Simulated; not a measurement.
**ZnSe (Stilleite): band gap by G0W0 on PBE**

Aim: the quasiparticle gap of ZnSe (Stilleite), starting from PBE.

Main program and level: unnamed code; PBE, then G0W0 on it, plane waves, PAW.

**What was measured.**

- Gap 2.695 ± 0.003 eV: excitonic gap from free-exciton PL, not corrected for exciton binding; photoluminescence; 300 K; bulk crystal (Bridgman-grown crystal, polished and etched) (“Alloy Disordering Effects on the Thermal Conductivity and Energy Gap Temperature Dependence of Cd1−xZnxSe Ternary Crystals Grown by the Bridgman Method”, 2023, pmc:10253836).

## (1) The starting structure

The structure is cubic, space group F-43m (No. 216). The conventional cell has a = 5.668 Å, b = 5.668 Å, c = 5.668 Å, α = 90.00°, β = 90.00°, γ = 90.00°. Nearest to Zn lie 4 Se at 2.45 Å. Se has 4 Zn at 2.45 Å nearest. Farther neighbours and most contacts between anions are not listed.

The cell and positions come from the Crystallography Open Database and are kept as given unless a step says otherwise.

## (2) The PBE band structure

The cheap functional maps the bands first; the places of the edges decide which points the dearer methods must see.

This step: DFT, PBE, plane waves, PAW; PAW set soft_1.

The input, input.yaml:

```yaml
crystal:
  lattice:
    - [0.0, 2.8338, 2.8338]
    - [2.8338, 0.0, 2.8338]
    - [2.8338, 2.8338, 0.0]
  atoms:
    - { symbol: Zn, position: [0.0, 0.0, 0.0] }
    - { symbol: Se, position: [0.25, 0.25, 0.25] }
kpoints:
  mp_grid: { grid: [8, 8, 8] }
  band_path:
    path:
      - [[0.0, 0.0, 0.0], [-0.5, -0.5, 0.0], [-0.375, -0.375, 0.25]]
      - [[-0.375, 0.0, 0.375], [0.0, 0.0, 0.0], [0.0, 0.0, 0.5], [-0.5, -0.25, 0.25], [-0.5, -0.5, 0.0]]
    npoints: 10
hamiltonian:
  xc: pbe
  pseudopotentials: { kind: paw, paw: { folder: soft_1 } }
scf:
  occupations: { method: fermi_dirac, width: 0.02 }
  n_extra_bands: 4
output:
  eigenvalues: true
  write_density: true
  write_potential: true
  elf: true
  volumetric_format: npy
```

Launch:

```sh
dft run input.yaml --threads 3 --pin off --max-ram 92160MiB --backend cuda --events-out ev --progress --plain --runs-dir out --devices 1 --max-vram 13GiB
```

Numbers of over 12 decimals in the logs are rounded to 6 here.

The log of the run:

```text
scf.n_extra_bands = 4 over 14 filled bands (N_el = 28.0): the run solves 18 bands
GPUs: using 1 of 1 available (devices: 1).
Engine: dft, x86_64-unknown-linux-gnu
Pseudopotentials: kind: paw
Pseudopotential: Zn, paw, valence charge 12, recommended cutoff 420 eV (normal), soft_1/Zn.paw
Pseudopotential: Se, paw, valence charge 16, recommended cutoff 420 eV (normal), soft_1/Se.paw
Functional definition: PBE
  parameter kappa = 0.804
  parameter beta = 0.066725
  exchange = pbe_x(kappa = kappa, mu = beta*pi^2/3)
  correlation = pbe_c(beta = beta)
device memory: the entry about to start is reckoned to put 0.8 GiB on a device that reports 61.1 GiB free (of which the cap on the GPU budget leaves the run 13.0 GiB)
GPU FFT provider: cuFFT
GPU libraries: cuBLAS 13.8.2, cuFFT 12.4.0, cuSOLVER 12.3.4
Crystal: 2 atoms, lattice volume = 45.513 Å³
Basis set: ecut = 420 eV, 893 PW (Γ)
Bands: 18, of which v1, the nominal top of the filled ones, is band 14 counted from 1 (13 counted from 0)
Symmetry: 24 space group operations
Space group: F-43m (ITA 216), of the structure as read, at distance tolerance 3.6e-5 Å
k-points: 29 of 512 (time reversal used)
Non-local potential: Zn, projectors of the file, l = 0: 2, l = 1: 2, l = 2: 3, l = 3: 1
Non-local potential: Se, projectors of the file, l = 0: 2, l = 1: 2, l = 2: 3, l = 3: 1
PAW form: soft (Blöchl's): semilocal exchange-correlation on the pseudo side does not see the compensation charge
PAW one-centre angular grid: Zn, 590 points (default); XC on 64 Gauss nodes
PAW one-centre angular grid: Se, 590 points (default); XC on 64 Gauss nodes
Initial density: superposition of atomic densities (chi_scale 0.1, normalization cell, long waves kept (reshape's long-wave potential 0.00 eV rms))
Initial wavefunctions: pseudopotential atomic-orbital guess
GPU buffer pool allocated for 19683 grid points (all kernels)
GPU transforms: local potential and band sums: pruned to the plane-wave sphere, on 25×27×27
Functional: x = pbe(κ = 0.804, μ = 0.219515), c = pbe(β = 0.066725)
SCF iter   1: F=—  HF=-8789.872758 eV  |F-HF|=—  |Δ(HF+E_count)|=         —  Δρ=6.16e-2  dr2=1.06e0  ethr=3.10e-3  ⟨swp⟩=6.2  Hψ=2841  notcnv=0
preconditioner: auto → none  [insulator: Δε(μ)=1.156 eV  Ē_g=12.790 eV  σ=0.020 eV  W_gap=1.00  n_scr=14 (ndim 8)  ℏωp=23.4 eV  f_vac=0.060  D(μ)=0.00/eV (n_scr^D=0)  ε∞_Penn≈4.3]
SCF iter   2: F=—  HF=-8789.629472 eV  |F-HF|=—  |Δ(HF+E_count)|=   2.43e-1  Δρ=2.57e-2  dr2=2.00e-1  ethr=3.10e-3  ⟨swp⟩=3.0  Hψ=1208  notcnv=0
SCF iter   3: F=—  HF=-8789.542932 eV  |F-HF|=—  |Δ(HF+E_count)|=   8.65e-2  Δρ=1.23e-2  dr2=3.65e-2  ethr=7.13e-4  ⟨swp⟩=2.1  Hψ=1104  notcnv=0
SCF iter   4: F=—  HF=-8789.537356 eV  |F-HF|=—  |Δ(HF+E_count)|=   5.58e-3  Δρ=2.80e-3  dr2=2.07e-3  ethr=1.30e-4  ⟨swp⟩=2.0  Hψ=1103  notcnv=0
SCF iter   5: F=—  HF=-8789.537660 eV  |F-HF|=—  |Δ(HF+E_count)|=   3.03e-4  Δρ=1.03e-3  dr2=3.13e-4  ethr=7.39e-6  ⟨swp⟩=2.0  Hψ=899  notcnv=0
SCF iter   6: F=—  HF=-8789.537764 eV  |F-HF|=—  |Δ(HF+E_count)|=   1.04e-4  Δρ=7.93e-5  dr2=2.18e-6  ethr=1.12e-6  ⟨swp⟩=2.0  Hψ=945  notcnv=0
SCF iter   7: F=—  HF=-8789.537779 eV  |F-HF|=—  |Δ(HF+E_count)|=   1.50e-5  Δρ=3.67e-5  dr2=5.41e-7  ethr=7.77e-9  ⟨swp⟩=2.0  Hψ=928  notcnv=0
SCF iter   8: F=-8789.537778 eV  HF=-8789.537778 eV  |F-HF|=3.77e-8  |Δ(HF+E_count)|=   1.37e-7  Δρ=1.39e-5  dr2=4.75e-8  ethr=3.57e-10  ⟨swp⟩=1.0  Hψ=1566  notcnv=0
SCF 1 converged in 8 iterations: F = -8789.537778 eV  dr2 = 4.75e-8
  greatest PAW one-centre occupation: 1.000 electrons in one spin orbital (limit 2), on the Se atom at site 1 (counted from 0), in its partial waves of l = 2
device memory: the entry about to start is reckoned to put 1.0 GiB on a device that reports 54.0 GiB free (of which the cap on the GPU budget leaves the run 13.0 GiB)
NSCF: frozen V_eff on 62 k-points, pencils in batches of 32, up to order 80
SCF converged after 8 iterations
Free energy (F): -8789.537778 eV
Harris-Foulkes:  -8789.537778 eV  (|F-HF|=3.77e-8)
Internal energy: -8789.537778 eV  (E = F + TS)
E sigma→0 (E₀):  -8789.537778 eV
Fermi energy:    7.194677 eV
--- Per-component energies (eV) ---
  E_band       = -388.199965
  E_kinetic    = 258.346434
  E_local      = -4840.004040  (includes V_loc(G=0)·N_el)
  E_nonlocal   = 465.988597
  E_hartree    = 2238.777702
  E_xc         = -163.571203
  E_vxc        = -141.448009  (∫ρ·V_xc dr)
  E_paw        = -4028.131764  (= ΣΔE_a)
  E_vpaw       = -608.645337  (= ΣTr[D̂ρ^β])
  E_aug_tail   = -0.000658  (compensation charges beyond the density's cutoff)
  E_ewald      = -2720.942845
  E_smearing   = -0.000000  (= −TS)
  E_closure    = 0.000000  (closes the sum)
  Σ components = -8789.537778   (vs F -8789.537778, Δ=0.00e0)
--- Band table (eV; the first three rows and the last of 29) ---
  k-point 0: bands = [... 10 lower, 0.3716, 6.5414, 6.5414, 6.5414, 7.8259, 12.3501, 12.3501, 12.3501]
  k-point 1: bands = [... 10 lower, 0.3702, 5.2251, 6.3894, 6.3894, 8.8110, 12.2887, 12.6037, 12.6037]
  k-point 2: bands = [... 10 lower, 0.3717, 3.4972, 6.0644, 6.0644, 9.2857, 12.9823, 12.9823, 13.1020]
  k-point 28: bands = [... 10 lower, 0.6714, 1.8564, 3.7810, 3.8790, 12.0240, 12.0861, 13.5097, 14.2540]
```

It took 6.9 s on 1 × NVIDIA H100 80GB HBM3 (shared by 6 runs) with 3 threads of AMD EPYC 7R13 (Zen 3), shared host; peak memory 0.91 GiB; 3.2 s of CPU time.

This step gave:

| Property | Result |
| --- | --- |
| filled bands | 14 |
| gap | 1.285 eV |
| valence top at | Γ |
| conduction bottom at | Γ |
| least direct gap | 1.285 eV |

The gap is direct, at Γ.

Electronic bands along the path, in eV, zero at the top of the highest nominally filled band:

| point | band 11 | band 12 | band 13 | band 14 | band 15 | band 16 | band 17 | band 18 |
| --- | --- | --- | --- | --- | --- | --- | --- | --- |
| Γ | -6.17 | 0.00 | 0.00 | 0.00 | 1.28 | 5.81 | 5.81 | 5.81 |
| halfway | -6.15 | -2.88 | -1.25 | -1.25 | 3.92 | 4.03 | 8.03 | 8.03 |
| X | -5.99 | -4.75 | -2.19 | -2.19 | 2.99 | 3.46 | 10.72 | 11.25 |
| halfway | -5.96 | -4.74 | -2.56 | -2.08 | 3.26 | 4.06 | 9.95 | 10.50 |
| U | -5.91 | -4.72 | -3.09 | -1.79 | 3.59 | 5.60 | 9.04 | 9.27 |
| jump to K | -5.91 | -4.72 | -3.09 | -1.79 | 3.59 | 5.60 | 9.04 | 9.27 |
| halfway | -6.15 | -3.33 | -1.74 | -0.50 | 3.79 | 5.96 | 6.66 | 6.69 |
| Γ | -6.17 | 0.00 | 0.00 | 0.00 | 1.28 | 5.81 | 5.81 | 5.81 |
| halfway | -6.17 | -3.04 | -0.48 | -0.48 | 2.74 | 6.44 | 6.44 | 6.56 |
| L | -6.01 | -5.23 | -0.87 | -0.87 | 2.54 | 6.39 | 6.39 | 8.57 |
| halfway | -5.96 | -4.89 | -2.41 | -1.46 | 4.23 | 5.55 | 7.41 | 8.67 |
| W | -5.87 | -4.68 | -2.76 | -2.66 | 5.48 | 5.54 | 6.97 | 7.71 |
| halfway | -5.93 | -4.72 | -2.48 | -2.44 | 3.88 | 4.29 | 9.21 | 9.30 |
| X | -5.99 | -4.75 | -2.19 | -2.19 | 2.99 | 3.46 | 10.72 | 11.25 |

Valence density in the ac plane of a cell with a along [110], b along [-110] and c along [001] of the cube at fractional y = 0.000, with atoms of Zn and Se within 0.2 Å of it. It is the smooth field of the valence electrons, not physical close to the nuclei.

Ten steps, logarithmic in the rise over the least value, from '0' (0 e/Å³) to '9' (46 e/Å³), each cell a mean:
```
7411111113674111111136
3211222111232112221112
1112476211111124762111
0012698310000126983100
0001476210000014762100
0001222100000012221000
0000111000000001110000
0000000000000000000000
0000000000000000000000
0000000000000000000000
0000000000000000000000
0000000000000000000000
1100000000111000000001
5310000002453100000024
9510000013895100000138
```
Columns run along a (8.0 Å), rows up along c (5.7 Å), edges of the conventional cell, whose origin can differ from the input's. Atoms in or near the plane, at fractional coordinates: Zn at (0.50, 0.00), Zn at (0.00, 0.00), Se at (0.75, 0.75), Se at (0.25, 0.75).

ELF in the ac plane of a cell with a along [110], b along [-110] and c along [001] of the cube at fractional y = 0.000, with atoms of Zn and Se within 0.2 Å of it. It is the smooth field of the valence electrons, not physical close to the nuclei.

Values, 8 rows by 16 columns, each cell a mean:
```
0.05 0.16 0.52 0.73 0.73 0.65 0.25 0.07 0.05 0.16 0.52 0.73 0.73 0.65 0.25 0.07
0.18 0.48 0.78 0.49 0.36 0.74 0.63 0.23 0.18 0.48 0.78 0.49 0.36 0.74 0.63 0.23
0.11 0.47 0.72 0.56 0.48 0.71 0.60 0.18 0.11 0.47 0.72 0.56 0.48 0.71 0.60 0.18
0.02 0.16 0.46 0.65 0.67 0.54 0.25 0.04 0.02 0.16 0.46 0.65 0.67 0.54 0.25 0.04
0.02 0.02 0.06 0.15 0.17 0.09 0.03 0.02 0.02 0.02 0.06 0.15 0.17 0.09 0.03 0.02
0.10 0.07 0.03 0.01 0.01 0.02 0.05 0.09 0.10 0.07 0.03 0.01 0.01 0.02 0.05 0.09
0.15 0.16 0.10 0.03 0.03 0.07 0.15 0.16 0.15 0.16 0.10 0.03 0.03 0.07 0.15 0.16
0.02 0.12 0.19 0.27 0.28 0.22 0.16 0.04 0.02 0.12 0.19 0.27 0.28 0.22 0.16 0.04
```
Columns run along a (8.0 Å), rows up along c (5.7 Å), edges of the conventional cell, whose origin can differ from the input's. Atoms in or near the plane, at fractional coordinates: Zn at (0.50, 0.00), Zn at (0.00, 0.00), Se at (0.75, 0.75), Se at (0.25, 0.75).

[end of part 1 of 2]

[Paths, hosts, dates, memory and timing lines, banners, echoed tables and standing remarks are left out of the program output.]

[Logs are printed without paths, hosts, clocks, repeated set-up lines and the standing remarks that a program may print on its own settings, such as how far it seeks lower states.]

[Runs of the session that timed out or met a known fault of the program may be left out.]

[Cells called generated may have been cut or substituted from an entry of the Crystallography Open Database or the Materials Project.]

[Hosts, paths, dates, database ids (printed as entryN), source tags and the programs' standing remarks are cut or masked in the printed files.]
